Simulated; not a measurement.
# Na3BrO (Pm-3m): V_Na (site 2), q = +1

Wanted: the geometry of V_Na (site 2) at charge +1 in Na3BrO (Pm-3m), and the states that it brings. We take a cell of 60 host atoms with 1 Na taken out.

Program: an electronic-structure code. Level of theory: plane-wave PAW DFT, PBEsol; relaxation and single points of a defect supercell at fixed charge in a uniform background. Results are calculated unless marked as measured.

### 1. The structure

The cell holds 59 atoms: 35 Na, 12 Br and 12 O. Cell: a = 10.156 Å, b = 12.847 Å, c = 9.084 Å, α = 90.0°, β = 90.0°, γ = 108.4°. It derives from Na3BrO (space group Pm-3m). Nearest the centre at fractional (0.667, 0.417, 0.500): O15 at 2.27 Å, O29 at 2.27 Å, Na18 at 3.21 Å, Na3 at 3.21 Å, Br54 at 3.21 Å, Br26 at 3.21 Å, Na35 at 3.21 Å, Na50 at 3.21 Å. The cell carries charge +1.

Structure file:

```xyz
59
Lattice="9.0841 4.5420 0.0000 -9.0841 9.0841 0.0000 0.0000 0.0000 9.0841" Properties=species:S:1:pos:R:3 pbc="T T T"
Na    0.0000    2.2710    2.2710
Na    4.5420    2.2710    2.2710
Na    4.5420    6.8130    2.2710
Na   -2.2710    4.5420    2.2710
Na    2.2710    4.5420    2.2710
Na    6.8130    4.5420    2.2710
Na   -2.2710    2.2710    0.0000
Na    2.2710    2.2710    0.0000
Na    2.2710    6.8130    0.0000
Br    0.0000    0.0000    0.0000
Br    0.0000    4.5420    0.0000
Br    4.5420    4.5420    0.0000
O    -2.2710    2.2710    2.2710
O     2.2710    2.2710    2.2710
O     2.2710    6.8130    2.2710
Na    0.0000    2.2710    6.8130
Na    4.5420    2.2710    6.8130
Na    4.5420    6.8130    6.8130
Na   -2.2710    4.5420    6.8130
Na    2.2710    4.5420    6.8130
Na    6.8130    4.5420    6.8130
Na   -2.2710    2.2710    4.5420
Na    2.2710    2.2710    4.5420
Br    0.0000    0.0000    4.5420
Br    0.0000    4.5420    4.5420
Br    4.5420    4.5420    4.5420
O    -2.2710    2.2710    6.8130
O     2.2710    2.2710    6.8130
O     2.2710    6.8130    6.8130
Na   -4.5420    6.8130    2.2710
Na    0.0000    6.8130    2.2710
Na    0.0000   11.3551    2.2710
Na   -6.8130    9.0841    2.2710
Na   -2.2710    9.0841    2.2710
Na    2.2710    9.0841    2.2710
Na   -6.8130    6.8130    0.0000
Na   -2.2710    6.8130    0.0000
Na   -2.2710   11.3551    0.0000
Br   -4.5420    4.5420    0.0000
Br   -4.5420    9.0841    0.0000
Br    0.0000    9.0841    0.0000
O    -6.8130    6.8130    2.2710
O    -2.2710    6.8130    2.2710
O    -2.2710   11.3551    2.2710
Na   -4.5420    6.8130    6.8130
Na    0.0000    6.8130    6.8130
Na    0.0000   11.3551    6.8130
Na   -6.8130    9.0841    6.8130
Na   -2.2710    9.0841    6.8130
Na    2.2710    9.0841    6.8130
Na   -6.8130    6.8130    4.5420
Na   -2.2710    6.8130    4.5420
Na   -2.2710   11.3551    4.5420
Br   -4.5420    4.5420    4.5420
Br   -4.5420    9.0841    4.5420
Br    0.0000    9.0841    4.5420
O    -6.8130    6.8130    6.8130
O    -2.2710    6.8130    6.8130
O    -2.2710   11.3551    6.8130
```

Known beforehand: the electronic dielectric constant, 3.26, and the static one, 9.40, from a response run on this crystal (DFPT, PBEsol) at that run's own cell.

The cell's shortest repeat is 9.1 Å.

### 2. Relaxation, PBEsol

Each atom starts 0.05 Å or so off its site in a random direction: a symmetric start keeps its symmetry, and would miss off-centre moves and Jahn–Teller distortions. Forces are taken at one point at (¼, ¼, ¼). The cell holds 1 electron fewer than the neutral one, with a uniform background that keeps it neutral on the whole.

A first try with fixed occupations did not converge (60 cycles in all, 36 s). This run has a Fermi–Dirac width of 0.01 eV.

The input, qp1.relax_smeared/input.yaml:

```yaml
crystal:
  lattice:
    - [9.08406599, 4.54203299, 0.0]
    - [-4.54203299, 4.54203299, 0.0]
    - [0.0, 0.0, 4.54203299]
  atoms:
    - { symbol: Na, position: [0.16666667, 0.33333333, 0.5] }
    - { symbol: Na, position: [0.5, 0.0, 0.5] }
    - { symbol: Na, position: [0.83333333, 0.66666667, 0.5] }
    - { symbol: Na, position: [0.16666667, 0.83333333, 0.5] }
    - { symbol: Na, position: [0.5, 0.5, 0.5] }
    - { symbol: Na, position: [0.83333333, 0.16666667, 0.5] }
    - { symbol: Na, position: [0.0, 0.5, 0.0] }
    - { symbol: Na, position: [0.33333333, 0.16666667, 0.0] }
    - { symbol: Na, position: [0.66666667, 0.83333333, 0.0] }
    - { symbol: Br, position: [0.0, 0.0, 0.0] }
    - { symbol: Br, position: [0.33333333, 0.66666667, 0.0] }
    - { symbol: Br, position: [0.66666667, 0.33333333, 0.0] }
    - { symbol: O, position: [0.0, 0.5, 0.5] }
    - { symbol: O, position: [0.33333333, 0.16666667, 0.5] }
    - { symbol: O, position: [0.66666667, 0.83333333, 0.5] }
  supercell: [1, 2, 2]
  defects: [{ vacancy: 23 }]
total_charge: 1
basis:
  ecutwfc: 420
  xc_grid: 2
hamiltonian:
  xc: pbesol
kpoints:
  mp_grid: { grid: [1, 1, 1], shift: [0.25, 0.25, 0.25] }
scf:
  occupations: { method: fermi_dirac, width: 0.01 }
  max_iter: 60
output:
  forces: true
  charged_corrections: { epsilon: 3.26, static_epsilon: 9.4 }
relax:
  f_tol: 0.02
  max_steps: 80
  random_displacement: { amplitude: 0.05, seed: 6021 }
checkpoint:
  write: "../qp1.relax_smeared.run"
  compress: false
  write_wavefunctions: true
  write_every: 100000
```

Started as:

```bash
> dft run input.yaml --threads 4 --pin off --max-ram 7536MiB --backend cpu --events-out ev --progress --plain --runs-dir out
```

Numbers of over 12 decimals in the logs are rounded to 6 here.

The log of the run:

```text
[... repeated set-up lines and file paths are left out, and long positions are rounded to six places ...]
Engine: dft, x86_64-unknown-linux-gnu
Pseudopotentials: kind: paw
Pseudopotential: Na, paw, valence charge 9, recommended cutoff 420 eV (normal), Na.paw
Pseudopotential: Br, paw, valence charge 7, recommended cutoff 420 eV (normal), Br.paw
Pseudopotential: O, paw, valence charge 6, recommended cutoff 420 eV (normal), O.paw
Functional definition: PBEsol
  exchange = pbesol_x
  correlation = pbesol_c
Crystal: 59 atoms, lattice volume = 1124.429 Å³
Basis set: ecut = 420 eV, 22007 PW (Γ), exchange–correlation on 144×180×128 points (8 copies of the dense FFT grid, shifted against one another)
Bands: 294, of which v1, the nominal top of the filled ones, is band 235 counted from 1 (234 counted from 0)
Symmetry: 1 space group operations
k-points: 1
Non-local potential: Na, projectors of the file, l = 0: 3, l = 1: 2, l = 2: 1
Non-local potential: Br, projectors of the file, l = 0: 2, l = 1: 2, l = 2: 2
Non-local potential: O, projectors of the file, l = 0: 2, l = 1: 2, l = 2: 1
PAW form: soft (Blöchl's): semilocal exchange-correlation on the pseudo side does not see the compensation charge
PAW frozen core: Na, regenerated for the run's functional, and the local potential with it (the file was generated under x = pbe(κ = 0.804, μ = 0.219515), c = pbe(β = 0.066725))
PAW frozen core: Br, regenerated for the run's functional, and the local potential with it (the file was generated under x = pbe(κ = 0.804, μ = 0.219515), c = pbe(β = 0.066725))
PAW frozen core: O, regenerated for the run's functional, and the local potential with it (the file was generated under x = pbe(κ = 0.804, μ = 0.219515), c = pbe(β = 0.066725))
PAW one-centre angular grid: Na, 110 points (default); XC on 64 Gauss nodes
PAW one-centre angular grid: Br, 110 points (default); XC on 64 Gauss nodes
PAW one-centre angular grid: O, 110 points (default); XC on 64 Gauss nodes
Initial density: superposition of atomic densities (neutral atoms scaled as one to the charged cell's electrons: chi_scale 0, normalization atom), corrected by the library's trained network
Initial wavefunctions: pseudopotential atomic-orbital guess
Functional: x = pbesol(κ = 0.804, μ = 0.123457), c = pbesol(β = 0.046)
SCF iter   1: F=—  HF=-91276.627878 eV  |F-HF|=—  |Δ(HF+E_count)|=         —  Δρ=2.42e-2  dr2=1.08e1  ethr=1.77e-3  ⟨swp⟩=7.0  Hψ=1226  notcnv=0  defer=1
preconditioner: auto → Resta (q_TF=auto, 2.359 Å⁻¹)  ε∞=3.0  [insulator: Δε(μ)=0.231 eV  Ē_g=10.907 eV  σ=0.010 eV  W_gap=1.00  n_scr=252 (ndim 8)  ℏωp=15.3 eV  f_vac=0.026  D(μ)=0.00/eV (n_scr^D=0)  ε∞_Penn≈3.0]
SCF iter   2: F=—  HF=-91278.984367 eV  |F-HF|=—  |Δ(HF+E_count)|=    2.36e0  Δρ=3.86e-2  dr2=2.34e1  ethr=1.77e-3  ⟨swp⟩=2.0  Hψ=439  notcnv=0  defer=54
SCF iter   3: F=—  HF=-91276.830535 eV  |F-HF|=—  |Δ(HF+E_count)|=    2.15e0  Δρ=2.79e-2  dr2=1.64e1  ethr=1.77e-3  ⟨swp⟩=2.0  Hψ=439  notcnv=0  defer=54
SCF iter   4: F=—  HF=-91275.952351 eV  |F-HF|=—  |Δ(HF+E_count)|=   8.78e-1  Δρ=2.37e-2  dr2=1.33e1  ethr=1.77e-3  ⟨swp⟩=2.0  Hψ=340  notcnv=0  defer=39
SCF iter   5: F=—  HF=-91276.991564 eV  |F-HF|=—  |Δ(HF+E_count)|=    1.04e0  Δρ=3.58e-2  dr2=2.26e1  ethr=1.77e-3  ⟨swp⟩=1.0  Hψ=339  notcnv=0  defer=54
SCF iter   6: F=—  HF=-91277.436839 eV  |F-HF|=—  |Δ(HF+E_count)|=   4.45e-1  Δρ=3.45e-2  dr2=2.32e1  ethr=1.77e-3  ⟨swp⟩=1.0  Hψ=339  notcnv=0  defer=54
SCF iter   7: F=—  HF=-91278.884252 eV  |F-HF|=—  |Δ(HF+E_count)|=    1.45e0  Δρ=3.71e-2  dr2=2.71e1  ethr=1.77e-3  ⟨swp⟩=2.0  Hψ=284  notcnv=0  defer=54
SCF iter   8: F=—  HF=-91280.490446 eV  |F-HF|=—  |Δ(HF+E_count)|=    1.61e0  Δρ=3.75e-2  dr2=3.00e1  ethr=1.77e-3  ⟨swp⟩=2.0  Hψ=343  notcnv=0  defer=54
SCF iter   9: F=—  HF=-91281.547031 eV  |F-HF|=—  |Δ(HF+E_count)|=    1.06e0  Δρ=4.03e-2  dr2=3.45e1  ethr=1.77e-3  ⟨swp⟩=1.0  Hψ=240  notcnv=0  defer=54
SCF iter  10: F=—  HF=-91279.628065 eV  |F-HF|=—  |Δ(HF+E_count)|=    1.92e0  Δρ=4.29e-2  dr2=3.36e1  ethr=1.77e-3  ⟨swp⟩=2.0  Hψ=343  notcnv=0  defer=54
SCF iter  11: F=—  HF=-91275.892644 eV  |F-HF|=—  |Δ(HF+E_count)|=    3.74e0  Δρ=3.48e-2  dr2=2.10e1  ethr=1.77e-3  ⟨swp⟩=2.0  Hψ=438  notcnv=0  defer=52
SCF iter  12: F=—  HF=-91279.071559 eV  |F-HF|=—  |Δ(HF+E_count)|=    3.18e0  Δρ=3.04e-2  dr2=2.29e1  ethr=1.77e-3  ⟨swp⟩=2.0  Hψ=417  notcnv=0  defer=54
SCF iter  13: F=—  HF=-91275.658930 eV  |F-HF|=—  |Δ(HF+E_count)|=    3.41e0  Δρ=1.94e-2  dr2=5.52e0  ethr=1.77e-3  ⟨swp⟩=2.0  Hψ=438  notcnv=0  defer=42
SCF iter  14: F=—  HF=-91275.494585 eV  |F-HF|=—  |Δ(HF+E_count)|=   1.64e-1  Δρ=1.38e-2  dr2=5.32e0  ethr=1.17e-3  ⟨swp⟩=1.0  Hψ=339  notcnv=0  defer=47
SCF iter  15: F=—  HF=-91275.709384 eV  |F-HF|=—  |Δ(HF+E_count)|=   2.15e-1  Δρ=1.89e-2  dr2=5.70e0  ethr=1.13e-3  ⟨swp⟩=1.0  Hψ=339  notcnv=0  defer=52
SCF iter  16: F=—  HF=-91275.877118 eV  |F-HF|=—  |Δ(HF+E_count)|=   1.68e-1  Δρ=1.80e-2  dr2=5.91e0  ethr=1.13e-3  ⟨swp⟩=1.0  Hψ=240  notcnv=0  defer=52
SCF iter  17: F=—  HF=-91276.542628 eV  |F-HF|=—  |Δ(HF+E_count)|=   6.66e-1  Δρ=2.26e-2  dr2=9.30e0  ethr=1.13e-3  ⟨swp⟩=1.0  Hψ=339  notcnv=0  defer=54
SCF iter  18: F=—  HF=-91276.414306 eV  |F-HF|=—  |Δ(HF+E_count)|=   1.28e-1  Δρ=1.89e-2  dr2=7.36e0  ethr=1.13e-3  ⟨swp⟩=1.0  Hψ=240  notcnv=0  defer=54
SCF iter  19: F=—  HF=-91276.016940 eV  |F-HF|=—  |Δ(HF+E_count)|=   3.97e-1  Δρ=1.72e-2  dr2=5.96e0  ethr=1.13e-3  ⟨swp⟩=1.0  Hψ=339  notcnv=0  defer=54
SCF iter  20: F=—  HF=-91275.751104 eV  |F-HF|=—  |Δ(HF+E_count)|=   2.66e-1  Δρ=1.54e-2  dr2=4.93e0  ethr=1.13e-3  ⟨swp⟩=1.0  Hψ=240  notcnv=0  defer=54
SCF iter  21: F=—  HF=-91275.656125 eV  |F-HF|=—  |Δ(HF+E_count)|=   9.50e-2  Δρ=1.50e-2  dr2=4.58e0  ethr=1.05e-3  ⟨swp⟩=1.0  Hψ=339  notcnv=0  defer=54
SCF iter  22: F=—  HF=-91275.886213 eV  |F-HF|=—  |Δ(HF+E_count)|=   2.30e-1  Δρ=1.62e-2  dr2=5.48e0  ethr=9.75e-4  ⟨swp⟩=1.0  Hψ=240  notcnv=0  defer=54
SCF iter  23: F=—  HF=-91275.778339 eV  |F-HF|=—  |Δ(HF+E_count)|=   1.08e-1  Δρ=1.54e-2  dr2=5.03e0  ethr=9.75e-4  ⟨swp⟩=1.0  Hψ=339  notcnv=0  defer=54
SCF iter  24: F=—  HF=-91275.484704 eV  |F-HF|=—  |Δ(HF+E_count)|=   2.94e-1  Δρ=1.22e-2  dr2=3.04e0  ethr=9.75e-4  ⟨swp⟩=1.0  Hψ=240  notcnv=0  defer=54
SCF iter  25: F=—  HF=-91276.025608 eV  |F-HF|=—  |Δ(HF+E_count)|=   5.41e-1  Δρ=2.98e-2  dr2=1.48e1  ethr=6.46e-4  ⟨swp⟩=2.0  Hψ=345  notcnv=0  defer=52  recentre
SCF iter  26: F=—  HF=-91276.136589 eV  |F-HF|=—  |Δ(HF+E_count)|=   1.11e-1  Δρ=2.27e-2  dr2=1.02e1  ethr=6.46e-4  ⟨swp⟩=2.0  Hψ=241  notcnv=0  defer=52
[...]
greatest PAW one-centre occupation: 0.999 electrons in one spin orbital (limit 2), on the Na atom at site 48 (counted from 0), in its partial waves of l = 0
relax step   1: F+E_penalty+E_count = -91275.29746588 eV  Δ(F+E_penalty+E_count) = +0.000e0 eV  max|allowed force component| = 9.930e-1 eV/Å  Δτ_max = 0.0000 Å  (60 SCF iters, dr2 threshold 1.00e-5 eV, accepted)
[... the SCF cycles and remarks between the steps are left out from here to the last step ...]
relax step   2: F+E_penalty+E_count = -91275.81424966 eV  Δ(F+E_penalty+E_count) = -5.168e-1 eV  max|allowed force component| = 3.767e-1 eV/Å  Δτ_max = 0.1484 Å  (19 SCF iters, dr2 threshold 6.16e-5 eV, accepted)
relax step   3: F+E_penalty+E_count = -91275.99522958 eV  Δ(F+E_penalty+E_count) = -1.810e-1 eV  max|allowed force component| = 3.841e-2 eV/Å  Δτ_max = 0.1387 Å  (28 SCF iters, dr2 threshold 8.87e-6 eV, accepted)
SCF iter   1: F=—  HF=-91276.047479 eV  |F-HF|=—  |Δ(HF+E_count)|=         —  Δρ=9.14e-3  dr2=1.94e0  ethr=6.89e-4  ⟨swp⟩=6.0  Hψ=678  notcnv=0  defer=2
SCF iter   2: F=—  HF=-91276.095921 eV  |F-HF|=—  |Δ(HF+E_count)|=   4.84e-2  Δρ=1.82e-2  dr2=4.52e0  ethr=4.12e-4  ⟨swp⟩=1.0  Hψ=339  notcnv=0  defer=18  recentre
[...]
SCF iter   8: F=—  HF=-91276.004317 eV  |F-HF|=—  |Δ(HF+E_count)|=   8.39e-5  Δρ=3.93e-4  dr2=2.50e-3  ethr=1.64e-6  ⟨swp⟩=1.0  Hψ=240  notcnv=0  defer=54
SCF iter   9: F=—  HF=-91276.004257 eV  |F-HF|=—  |Δ(HF+E_count)|=   6.00e-5  Δρ=2.83e-4  dr2=1.31e-3  ethr=5.32e-7  ⟨swp⟩=1.0  Hψ=240  notcnv=0  defer=54
SCF iter  10: F=—  HF=-91276.004201 eV  |F-HF|=—  |Δ(HF+E_count)|=   5.54e-5  Δρ=1.57e-4  dr2=3.86e-4  ethr=2.78e-7  ⟨swp⟩=1.0  Hψ=240  notcnv=0  defer=54
SCF iter  11: F=—  HF=-91276.004192 eV  |F-HF|=—  |Δ(HF+E_count)|=   8.74e-6  Δρ=1.13e-4  dr2=2.01e-4  ethr=8.21e-8  ⟨swp⟩=1.0  Hψ=240  notcnv=0  defer=54
SCF iter  12: F=—  HF=-91276.004181 eV  |F-HF|=—  |Δ(HF+E_count)|=   1.11e-5  Δρ=6.25e-5  dr2=7.40e-5  ethr=4.29e-8  ⟨swp⟩=1.0  Hψ=240  notcnv=0  defer=54
SCF iter  13: F=—  HF=-91276.002797 eV  |F-HF|=—  |Δ(HF+E_count)|=   1.38e-3  Δρ=5.31e-5  dr2=5.69e-5  ethr=1.57e-8  ⟨swp⟩=2.0  Hψ=464  notcnv=0  defer=54
SCF iter  14: F=—  HF=-91276.002795 eV  |F-HF|=—  |Δ(HF+E_count)|=   1.41e-6  Δρ=3.52e-5  dr2=2.11e-5  ethr=1.21e-8  ⟨swp⟩=1.0  Hψ=240  notcnv=0  defer=54
SCF iter  15: F=—  HF=-91276.002795 eV  |F-HF|=—  |Δ(HF+E_count)|=   8.53e-8  Δρ=1.86e-5  dr2=5.51e-6  ethr=4.49e-9  ⟨swp⟩=1.0  Hψ=240  notcnv=0  defer=54
SCF iter  16: F=—  HF=-91276.002795 eV  |F-HF|=—  |Δ(HF+E_count)|=   8.15e-8  Δρ=1.71e-5  dr2=3.12e-6  ethr=1.17e-9  ⟨swp⟩=1.0  Hψ=240  notcnv=0  defer=54
SCF iter  17: F=—  HF=-91276.002795 eV  |F-HF|=—  |Δ(HF+E_count)|=   2.40e-8  Δρ=6.06e-6  dr2=5.84e-7  ethr=6.64e-10  ⟨swp⟩=1.0  Hψ=240  notcnv=0  defer=54
SCF iter  18: F=—  HF=-91276.002795 eV  |F-HF|=—  |Δ(HF+E_count)|=   3.69e-8  Δρ=3.84e-6  dr2=2.22e-7  ethr=1.24e-10  ⟨swp⟩=1.0  Hψ=240  notcnv=0  defer=54
SCF iter  19: F=—  HF=-91276.002795 eV  |F-HF|=—  |Δ(HF+E_count)|=   2.38e-8  Δρ=4.26e-6  dr2=2.21e-7  ethr=2.13e-11  ⟨swp⟩=3.0  Hψ=736  notcnv=0
SCF iter  20: F=—  HF=-91276.002795 eV  |F-HF|=—  |Δ(HF+E_count)|=  8.59e-10  Δρ=3.94e-6  dr2=1.14e-7  ethr=4.71e-11  ⟨swp⟩=1.0  Hψ=240  notcnv=0  defer=54
SCF iter  21: F=-91276.002795 eV  HF=-91276.002795 eV  |F-HF|=1.23e-8  |Δ(HF+E_count)|=   4.76e-9  Δρ=1.76e-6  dr2=3.06e-8  ethr=2.13e-11  ⟨swp⟩=3.0  Hψ=732  notcnv=0
SCF 4 converged in 21 iterations: F = -91276.002795 eV  dr2 = 3.06e-8
relax step   4: F+E_penalty+E_count = -91276.00279531 eV  Δ(F+E_penalty+E_count) = -7.566e-3 eV  max|allowed force component| = 7.567e-3 eV/Å  Δτ_max = 0.0272 Å  (21 SCF iters, accepted)
NSCF: frozen V_eff on 1 k-points
the band table was solved once a step of the walk had ended and its energy, with any forces and stress, was formed, with the checks that follow a solve (1144 applications of the Hamiltonian). They found nothing against the state; [...]
SCF converged after 21 iterations
Free energy (F): -91276.002795 eV
Harris-Foulkes:  -91276.002795 eV  (|F-HF|=1.23e-8)
Internal energy: -91275.969524 eV  (E = F + TS)
E sigma→0 (E₀):  -91275.986160 eV
Entropy (-TS):   -0.033271 eV (-0.564 meV/atom)
Fermi energy:    3.086722 eV
--- Per-component energies (eV) ---
  E_band       = -7481.844240
  E_kinetic    = 7929.046231
  E_local      = -53121.207991  (includes V_loc(G=0)·N_el)
  E_nonlocal   = 5487.790350
  E_hartree    = 19132.286308
  E_xc         = -5370.162639
  E_vxc        = -4123.931744  (∫ρ·V_xc dr)
  E_paw        = -37123.285429  (= ΣΔE_a)
  E_vpaw       = -1918.139020  (= ΣTr[D̂ρ^β])
  E_aug_tail   = 0.028034  (compensation charges beyond the density's cutoff)
  E_ewald      = -28213.909370
  E_core_change = 3.444981  (= ΣΔE_core)
  E_smearing   = -0.033271  (= −TS)
  E_closure    = 0.000000  (closes the sum)
  E_deformation_potential = 11.204667  (in the stress; not in F)
  Σ components = -91276.002795   (vs F -91276.002795, Δ=0.00e0)
--- Forces (eV/Å), atoms counted from 1 ---
  atom   1  Na     0.00053867    -0.00234394    -0.00035104
  atom   2  Na    -0.00119804    -0.00088680     0.00178810
  atom   3  Na    -0.00076255    -0.00035729     0.00033332
  [... 1 atom left out ...]
  atom   5  Na     0.00164748     0.00092901    -0.00026870
  [... 9 atoms left out ...]
  atom  15  O      0.00031576     0.00142246     0.00074783
  [... 2 atoms left out ...]
  atom  18  Na    -0.00255281    -0.00119846     0.00039358
  [... 1 atom left out ...]
  atom  20  Na     0.00083907     0.00251496    -0.00011592
  [... 8 atoms left out ...]
  atom  29  O      0.00080165     0.00088750    -0.00045592
  [... 5 atoms left out ...]
  atom  35  Na    -0.00037741    -0.00155571     0.00140735
  [... 14 atoms left out ...]
  atom  50  Na    -0.00066658    -0.00250859    -0.00079386
  [... 3 atoms left out ...]
  atom  54  Br    -0.00236706    -0.00552862    -0.00031365
  [... 1 atom left out ...]
  atom  56  Br     0.00486952    -0.00407922     0.00154471
  [... 3 atoms left out ...]
  max |Σ_I F_I| component: 5.64e-5 eV/Å
--- Charged-cell corrections in eV (Makov–Payne, q = +1.000 e, ε = 9.400) ---
  F (periodic)     = -91276.002795  (uncorrected; the corrections below are reported, never added to it)
  E_corr1          = +0.204511  (monopole, q²α_M/2εL)
  F Makov-Payne    = -91275.798284  (F + E_corr1; no measured alignment; for a localised charge, not one spread in a band: unchecked)
  no potential alignment in this run, which stands beside a crystal: run the host's input off dft write-host-input, and read the two finished runs by dft place-levels (neither reads a slab, a wire or a sheet, whose cell leaves a vacuum)
--- Band table (eV) ---
  k-point 0: bands = ["-46.6288", "-46.6284", "-46.6095", "-46.6094", [... 286 left out ...] "11.0423", "11.1003", "11.1745", "11.2009"]
--- Relaxed structure (4 steps of the walk, 4 accepted, 0 SCFs on fresh bases) ---
  F+E_penalty+E_count = -91276.00279531 eV   max|allowed force component| = 7.567e-3 eV/Å
  atoms:
    - { symbol: Na, position: [0.166013, 0.167650, 0.243258] }
    - { symbol: Na, position: [0.500126, 0.000500, 0.249623] }
    - { symbol: Na, position: [0.829688, 0.334627, 0.270263] }
    [... 1 atom left out ...]
    - { symbol: Na, position: [0.502348, 0.252673, 0.271840] }
    [... 9 atoms left out ...]
    - { symbol: O, position: [0.666221, 0.416145, 0.237977] }
    [... 2 atoms left out ...]
    - { symbol: Na, position: [0.829364, 0.334368, 0.728756] }
    [... 1 atom left out ...]
    - { symbol: Na, position: [0.502290, 0.252616, 0.727613] }
    [... 8 atoms left out ...]
    - { symbol: O, position: [0.666304, 0.416123, 0.761495] }
    [... 5 atoms left out ...]
    - { symbol: Na, position: [0.830310, 0.579630, 0.271721] }
    [... 14 atoms left out ...]
    - { symbol: Na, position: [0.830288, 0.579626, 0.727860] }
    [... 3 atoms left out ...]
    - { symbol: Br, position: [0.009794, 0.502708, 0.499450] }
    [... 1 atom left out ...]
    - { symbol: Br, position: [0.666865, 0.674029, 0.499717] }
    [... 3 atoms left out ...]
```

It took 1.8 min on 4 threads of Intel Xeon 6975P-C (Granite Rapids), shared host; peak memory 2.1 GiB; 6.3 min of CPU time.

Relaxation path:

```tsv
step	energy less that of the first step (eV)	largest force component (eV/Å)
1	0.0000	0.9930
2	-0.5168	0.3767
3	-0.6978	0.0384
4	-0.7053	0.0076
```

The atoms that moved most (Å, from the sites as typed, ahead of the random displacement, the mean shift of all atoms taken out):

```tsv
atom	dx	dy	dz	length
Na5	-0.005	0.041	0.201	0.205
Na20	-0.005	0.040	-0.201	0.205
Na35	0.004	-0.041	0.200	0.204
Na50	0.004	-0.041	-0.199	0.203
Na31	0.047	0.002	0.193	0.199
Na18	-0.047	-0.002	-0.190	0.196
Na46	0.046	-0.002	-0.190	0.196
Na3	-0.047	0.001	0.187	0.192
```

The largest force component ends at 0.0076 eV/Å, within the tolerance of 0.02 eV/Å. The energy fell by 0.71 eV, counted from the randomly displaced start.

Neighbours of the ideal centre at the end:

```tsv
atom	distance (Å)
O29	2.375
O15	2.380
Na50	3.038
Na35	3.041
Na46	3.043
Na31	3.044
Na18	3.045
Na20	3.046
Na5	3.049
Na3	3.051
```

(Continued in part 2 of 2.)

[Logs are printed without paths, hosts, clocks, repeated set-up lines and the standing remarks that a program may print on its own settings, such as how far it seeks lower states.]

[Hosts, paths, dates, database ids (printed as entryN), source tags and the programs' standing remarks are cut or masked in the printed files.]

[A defect's name tells the site on which it was built; relaxed atoms can leave that site.]

[For some hosts the program warned that the k-mesh of the response run may be too coarse for force constants and the static dielectric constant; such warnings are not shown here.]
